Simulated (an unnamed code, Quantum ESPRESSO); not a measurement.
## TbTe (Fm-3m): what goes wrong in a phonon run

Aim: a sound run on TbTe (Fm-3m), then inputs with one fault each.

Program: Quantum ESPRESSO 7.5. Level of theory: DFT PBEsol, scalar-relativistic, plane waves, PseudoDojo norm-conserving, 4f in core pseudopotentials. Results are calculated unless marked as measured.

**1. Starting point**

It takes space group Fm-3m (No. 225, cubic). Conventional cell: a = 6.080 Å, b = 6.080 Å, c = 6.080 Å, α = 90.00°, β = 90.00°, γ = 90.00°. Nearest to Tb lie 6 Te at 3.04 Å. Te has 6 Tb at 3.04 Å nearest. Farther neighbours and most contacts between anions are not listed.

As a file:

```
Tb Te
1.0
    -3.03980    0.00000    3.03980
     0.00000    3.03980    3.03980
    -3.03980    3.03980    0.00000
Tb Te
1 1
Direct
  0.00000 0.00000 0.00000
  0.50000 0.50000 0.50000
```

**2. Self-consistent run for the response**

Perturbation theory inherits every error of the wavefunctions, so the threshold is set near the limit of the arithmetic. Occupations are smeared.

Contents of scf.in:

```
&CONTROL
  calculation = 'scf'
  prefix      = 'x'
  outdir      = './tmp'
  pseudo_dir  = './pseudo'
  tprnfor     = .true.
  tstress     = .true.
/
&SYSTEM
  ibrav       = 2
  celldm(1)   = 11.48876435
  nat         = 2
  ntyp        = 2
  ecutwfc     = 68.0
  input_dft   = 'pbesol'
  occupations = 'smearing'
  smearing    = 'mv'
  degauss     = 0.02
/
&ELECTRONS
  conv_thr         = 1.0d-12
  mixing_beta      = 0.7
  electron_maxstep = 100
/
ATOMIC_SPECIES
 Tb    158.9254  Tb.upf
 Te    127.6000  Te.upf
ATOMIC_POSITIONS crystal
 Tb     0.000000000   0.000000000   0.000000000
 Te     0.500000000   0.500000000   0.500000000
K_POINTS automatic
 10 10 10 0 0 0
```

The run is started by

```console
$ OMP_NUM_THREADS=1 mpirun -n 4 pw.x -nk 4 -in scf.in > scf.out
```

Log:

```text
[banners, grids, parts of the stress and lines that vanish by symmetry left out]
Program PWSCF v.7.5
     IMPORTANT: XC functional enforced from input :
     Exchange-correlation= PBESOL
                           (   1   4  10   8   0   0   0)
[...]
kinetic-energy cutoff     =      68.0000  Ry
     charge density cutoff     =     272.0000  Ry
     scf convergence threshold =      1.0E-12
[...]
Exchange-correlation= PBESOL
                           (   1   4  10   8   0   0   0)
[...]
48 Sym. Ops., with inversion, found
[...]
number of k points=    47  Marzari-Vanderbilt smearing, width (Ry)=  0.0200
[...]
End of self-consistent calculation
[...]
the Fermi energy is    12.8765 ev
!    total energy              =    -294.66301908 Ry
[...]
convergence has been achieved in   8 iterations
[...]
atom    1 type  1   force =     0.00000000    0.00000000    0.00000000
     atom    2 type  2   force =    -0.00000000   -0.00000000    0.00000000
     Total force =     0.000000     Total SCF correction =     0.000000
[...]
total   stress  (Ry/bohr**3)                   (kbar)     P=       -0.96
[...]
XML data file, charge density, pseudopotentials, collected wavefunctions

   JOB DONE.
```

It took 14 s on 4 MPI ranks of Arm Neoverse V2, shared host.

Read from the output:

- volume per atom: 28.09 Å³
- pressure: -0.09600 GPa
- gap on the k-mesh: 0 eV

The cell stands at -0.096 GPa, close enough for phonons.

**3. Zone-centre response**

At q = 0 one unit cell holds all displacements; symmetry groups them into irreducible representations that are solved one by one. With smeared occupations no response to a homogeneous field can be asked.

Contents of ph.in:

```
phonons
&INPUTPH
  prefix       = 'x'
  outdir       = './tmp'
  fildyn       = 'g.dyn'
  tr2_ph       = 1.0d-18
  alpha_mix(1) = 0.4
  nmix_ph      = 8
/
0.000000000 0.000000000 0.000000000
```

The run is started by

```console
$ OMP_NUM_THREADS=1 mpirun -n 4 ph.x -nk 4 -in ph.in > ph.out
```

Log:

```text
[banners, grids, parts of the stress and lines that vanish by symmetry left out]
[banner, memory and clock lines left out]
Program PHONON v.7.5

     ./tmp/x.save/

     IMPORTANT: XC functional enforced from input :
     Exchange-correlation= PBESOL
                           (   1   4  10   8   0   0   0)
     Any further DFT definition will be discarded
     Please, verify this is what you really want

     G-vector sticks info

     Reading collected, re-writing distributed wavefunctions in ./tmp/

     Number and degeneracy of irreps per q-point
       N         xq(1)         xq(2)         xq(3)   N irreps
       1   0.000000000   0.000000000   0.000000000       2
        3   3

     Calculation of q =    0.0000000   0.0000000   0.0000000

Possibly too few bands at point    1   0.00000   0.00000   0.00000

     phonons

     bravais-lattice index     =            2
     lattice parameter (alat)  =      11.4888  a.u.
     unit-cell volume          =     379.1054 (a.u.)^3
     number of atoms/cell      =            2
     number of atomic types    =            2
     kinetic-energy cut-off    =      68.0000  Ry
     charge density cut-off    =     272.0000  Ry
     convergence threshold     =      1.0E-18
     beta                      =       0.4000
     number of iterations used =            8
     Exchange-correlation= PBESOL
                           (   1   4  10   8   0   0   0)

     celldm(1)=   11.48876  celldm(2)=    0.00000  celldm(3)=    0.00000
     celldm(4)=    0.00000  celldm(5)=    0.00000  celldm(6)=    0.00000

     crystal axes: (cart. coord. in units of alat)
               a(1) = ( -0.5000  0.0000  0.5000 )
               a(2) = (  0.0000  0.5000  0.5000 )
               a(3) = ( -0.5000  0.5000  0.0000 )

     reciprocal axes: (cart. coord. in units 2 pi/alat)
               b(1) = ( -1.0000 -1.0000  1.0000 )
               b(2) = (  1.0000  1.0000  1.0000 )
               b(3) = ( -1.0000  1.0000 -1.0000 )

     Atoms inside the unit cell:

     Cartesian axes

     site n.  atom      mass           positions (alat units)
        1  Tb    158.9254   tau(    1) = (    0.00000    0.00000    0.00000  )
        2  Te    127.6000   tau(    2) = (   -0.50000    0.50000    0.50000  )

     Computing dynamical matrix for
                    q = (   0.0000000   0.0000000   0.0000000 )

     49 Sym.Ops. (with q -> -q+G )

     G cutoff =  909.4018  (  28763 G-vectors)     FFT grid: ( 45, 45, 45)

     number of k points=    47  Marzari-Vanderbilt smearing, width (Ry)=  0.0200
                       cart. coord. in units 2pi/alat
        k(    1) = (   0.0000000   0.0000000   0.0000000), wk =   0.0020000
        k(    2) = (  -0.1000000   0.1000000  -0.1000000), wk =   0.0160000
        k(    3) = (  -0.2000000   0.2000000  -0.2000000), wk =   0.0160000
        [... further k-points left out ...]

     PseudoPot. # 1 for Tb read from file:
     ./pseudo/Tb.upf
     Pseudo is Norm-conserving + core correction, Zval = 11.0
     Using radial grid of 1792 points,  7 beta functions with:
                l(1) =   0
                l(2) =   0
                l(3) =   1
                l(4) =   1
                l(5) =   2
                l(6) =   2
                l(7) =   3

     PseudoPot. # 2 for Te read from file:
     ./pseudo/Te.upf
     Pseudo is Norm-conserving + core correction, Zval = 16.0
     Using radial grid of 1294 points,  6 beta functions with:
                l(1) =   0
                l(2) =   0
                l(3) =   1
                l(4) =   1
                l(5) =   2
                l(6) =   2

     Mode symmetry, O_h (m-3m)  point group:

     Atomic displacements:
     There are    2 irreducible representations

     Representation     1      3 modes -  To be done

     Representation     2      3 modes -  To be done

     Alpha used in Ewald sum =   2.6000

     Representation #   1 modes #   1   2   3

     Self-consistent Calculation
      thresh= 1.000E-02 alpha_mix =  0.400 |ddv_scf|^2 =  3.017E-06
      thresh= 1.737E-04 alpha_mix =  0.400 |ddv_scf|^2 =  5.263E-08
      thresh= 2.294E-05 alpha_mix =  0.400 |ddv_scf|^2 =  2.152E-09
      thresh= 4.639E-06 alpha_mix =  0.400 |ddv_scf|^2 =  2.111E-10
      thresh= 1.453E-06 alpha_mix =  0.400 |ddv_scf|^2 =  1.483E-12
      thresh= 1.218E-07 alpha_mix =  0.400 |ddv_scf|^2 =  2.226E-13
      thresh= 4.719E-08 alpha_mix =  0.400 |ddv_scf|^2 =  1.056E-14
      thresh= 1.028E-08 alpha_mix =  0.400 |ddv_scf|^2 =  7.863E-17
      thresh= 8.868E-10 alpha_mix =  0.400 |ddv_scf|^2 =  5.613E-18
      thresh= 2.369E-10 alpha_mix =  0.400 |ddv_scf|^2 =  2.289E-19

     End of self-consistent calculation

     Convergence has been achieved

     Representation #   2 modes #   4   5   6

     Self-consistent Calculation
      thresh= 1.000E-02 alpha_mix =  0.400 |ddv_scf|^2 =  5.003E-07
      thresh= 7.073E-05 alpha_mix =  0.400 |ddv_scf|^2 =  2.691E-08
      thresh= 1.640E-05 alpha_mix =  0.400 |ddv_scf|^2 =  8.184E-10
      thresh= 2.861E-06 alpha_mix =  0.400 |ddv_scf|^2 =  6.134E-11
      thresh= 7.832E-07 alpha_mix =  0.400 |ddv_scf|^2 =  1.002E-12
      thresh= 1.001E-07 alpha_mix =  0.400 |ddv_scf|^2 =  3.521E-14
      thresh= 1.877E-08 alpha_mix =  0.400 |ddv_scf|^2 =  2.004E-15
      thresh= 4.477E-09 alpha_mix =  0.400 |ddv_scf|^2 =  2.897E-17
      thresh= 5.382E-10 alpha_mix =  0.400 |ddv_scf|^2 =  8.488E-19

     End of self-consistent calculation

     Convergence has been achieved

     Number of q in the star =    1
     List of q in the star:
          1   0.000000000   0.000000000   0.000000000

     Diagonalizing the dynamical matrix

     q = (    0.000000000   0.000000000   0.000000000 )

 **************************************************************************
     freq (    1) =      -0.060522 [THz] =      -2.018807 [cm-1]
     freq (    2) =      -0.060522 [THz] =      -2.018807 [cm-1]
     freq (    3) =      -0.060522 [THz] =      -2.018807 [cm-1]
     freq (    4) =       4.670379 [THz] =     155.787076 [cm-1]
     freq (    5) =       4.670379 [THz] =     155.787076 [cm-1]
     freq (    6) =       4.670379 [THz] =     155.787076 [cm-1]
 **************************************************************************

     Mode symmetry, O_h (m-3m)  point group:

     freq (   1-   3) =         -2.0  [cm-1]   --> T_1u G_15  G_4- I
     freq (   4-   6) =        155.8  [cm-1]   --> T_1u G_15  G_4- I
```

Elapsed: 4.2 min, on 4 MPI ranks; 17 min of CPU time.

Numbers from this step:

| Property | Result |
| --- | --- |
| largest acoustic frequency at the zone centre before the sum rule | -2.02 cm⁻¹ |
| highest optical zone-centre mode (no LO-TO term) | 155.8 cm⁻¹ |
| lowest optical zone-centre mode | 155.8 cm⁻¹ |

Optical modes; normalised displacements of the dynamical-matrix file. The modes at Γ (shares of kinetic energy by element, %):

| mode | frequency (cm⁻¹) | symmetry | Tb % | Te % |
| --- | --- | --- | --- | --- |
| 1 | 155.8 | T1u | 45 | 55 |
| 2 | 155.8 | T1u | 45 | 55 |
| 3 | 155.8 | T1u | 45 | 55 |

Displacements in mode 3 (155.8 cm⁻¹), the largest set to 1:
```
Tb1 -0.61 -0.80  0.18
Te2  0.75  1.00 -0.23
```

The acoustic modes at Γ come out as far as 2.0 cm⁻¹ from zero, where they should vanish, a small numerical error.

**4. Ground state: fixed occupations on a metal**

A fault is put into the input on purpose.

scf.in: that of step 2 with these lines changed.

```diff
@@ -15,10 +15,9 @@
   input_dft   = 'pbesol'
-  occupations = 'smearing'
-  smearing    = 'mv'
-  degauss     = 0.02
+  occupations = 'fixed'
+  nbnd        = 16
 /
 &ELECTRONS
-  conv_thr         = 1.0d-12
+  conv_thr         = 1.0d-10
   mixing_beta      = 0.7
-  electron_maxstep = 100
+  electron_maxstep = 60
 /
```

The run is started by

```console
$ OMP_NUM_THREADS=1 mpirun -n 4 pw.x -nk 4 -in scf.in > scf.out
```

Log:

```text
[banners, grids, parts of the stress and lines that vanish by symmetry left out]
[banner, memory and clock lines left out]
Program PWSCF v.7.5

[...]
Exchange-correlation= PBESOL
                           (   1   4  10   8   0   0   0)
[...]
kinetic-energy cutoff     =      68.0000  Ry
     charge density cutoff     =     272.0000  Ry
     scf convergence threshold =      1.0E-10
[...]
Exchange-correlation= PBESOL
                           (   1   4  10   8   0   0   0)
[...]
48 Sym. Ops., with inversion, found
[...]
number of k points=    47
[...]
Error in routine electrons (1):
[...]
[abort message of the MPI launcher left out]
[abort message of the MPI launcher left out]

```

It took 3.6 s on 4 MPI ranks.

The run ended with an error: “Error in routine electrons (1): charge is wrong: smearing is needed”.

The fault: fixed occupations on a metal.

Bands cross the Fermi level, so a fixed count at every k-point fills the wrong states; smearing or tetrahedra are needed.

**5. Ground state: Gamma-only wave functions**

scf.in: that of step 4 with these lines changed.

```diff
@@ -15,4 +15,5 @@
   input_dft   = 'pbesol'
-  occupations = 'fixed'
-  nbnd        = 16
+  occupations = 'smearing'
+  smearing    = 'mv'
+  degauss     = 0.02
 /
@@ -29,3 +30,2 @@
  Te     0.500000000   0.500000000   0.500000000
-K_POINTS automatic
- 10 10 10 0 0 0
+K_POINTS gamma
```

The run is started by

```console
$ OMP_NUM_THREADS=1 mpirun -n 4 pw.x -nk 1 -in scf.in > scf.out
```

Log:

```text
[banners, grids, parts of the stress and lines that vanish by symmetry left out]
[banner, memory and clock lines left out]
Program PWSCF v.7.5

[...]
Exchange-correlation= PBESOL
                           (   1   4  10   8   0   0   0)
[...]
kinetic-energy cutoff     =      68.0000  Ry
     charge density cutoff     =     272.0000  Ry
     scf convergence threshold =      1.0E-10
[...]
Exchange-correlation= PBESOL
                           (   1   4  10   8   0   0   0)
[...]
48 Sym. Ops., with inversion, found
[...]
number of k points=     1  Marzari-Vanderbilt smearing, width (Ry)=  0.0200
[...]
End of self-consistent calculation
[...]
the Fermi energy is    12.2223 ev
!    total energy              =    -293.64966694 Ry
[...]
convergence has been achieved in  27 iterations
[...]
atom    1 type  1   force =     0.00000000    0.00000000   -0.00000000
     atom    2 type  2   force =     0.00000000    0.00000000    0.00000000
     Total force =     0.000000     Total SCF correction =     0.000023
[...]
total   stress  (Ry/bohr**3)                   (kbar)     P=      446.15
[...]
XML data file, charge density, pseudopotentials, collected wavefunctions
```

Elapsed: 1.3 s, on 4 MPI ranks; 4.9 s of CPU time.

The run ended normally, but on settings that are not sound.

The fault: Gamma-only wave functions; the pressure is 44.61 GPa against -0.09600 GPa in the sound run.

ph.x needs complex wavefunctions on a k mesh.

**6. Zone-centre response: Gamma-only wave functions**

The response is run on the faulty ground state of the step before.

It starts from a fresh copy of the ground state of step 5.

Contents of ph.in:

```
phonons
&INPUTPH
  prefix       = 'x'
  outdir       = './tmp'
  fildyn       = 'b.dyn'
  tr2_ph       = 1.0d-18
  alpha_mix(1) = 0.4
  nmix_ph      = 8
  niter_ph     = 50
/
0.000000000 0.000000000 0.000000000
```

The run is started by

```console
$ OMP_NUM_THREADS=1 mpirun -n 4 ph.x -nk 1 -in ph.in > ph.out
```

Log:

```text
[banner, memory and clock lines left out]
Program PHONON v.7.5

     ./tmp/x.save/

     IMPORTANT: XC functional enforced from input :
     Exchange-correlation= PBESOL
                           (   1   4  10   8   0   0   0)
     Any further DFT definition will be discarded
     Please, verify this is what you really want

     Reading collected, re-writing distributed wavefunctions in ./tmp/

 %%%%%%%%%%%%%%%%%%%%%%%%%%%%%%%%%%%%%%%%%%%%%%%%%%%%%%%%%%%%%%%%%%%%%%%%%%%%%%
     Error in routine phq_readin (1):
     cannot start from pw.x data file using Gamma-point tricks
 %%%%%%%%%%%%%%%%%%%%%%%%%%%%%%%%%%%%%%%%%%%%%%%%%%%%%%%%%%%%%%%%%%%%%%%%%%%%%%

     stopping ...
[abort message of the MPI launcher left out]
[abort message of the MPI launcher left out]

```

Elapsed: 0.63 s, on 4 MPI ranks.

The program refused the input: “Error in routine phq_readin (1): cannot start from pw.x data file using Gamma-point tricks”.

The fault: Gamma-only wave functions.

ph.x needs complex wavefunctions on a k mesh.

**7. Summary of results**

| Quantity | Value |
| --- | --- |
| Fixed occupations on a metal (pw.x) | stopped with an error: Error in routine electrons (1): charge is wrong: smearing is needed |
| Gamma-only wave functions (pw.x) | ran to the end; the pressure is 44.61 GPa against -0.09600 GPa in the sound run |
| Gamma-only wave functions (ph.x) | refused: Error in routine phq_readin (1): cannot start from pw.x data file using Gamma-point tricks |

In words: An error message ends the chain for fixed occupations on a metal and Gamma-only wave functions.

[Host names and launcher messages were left out of these logs when they were recorded.]

[Logs are printed without paths, hosts, clocks, repeated set-up lines and the standing remarks that a program may print on its own settings, such as how far it seeks lower states.]

[Hosts, paths, dates, database ids (printed as entryN), source tags and the programs' standing remarks are cut or masked in the printed files.]
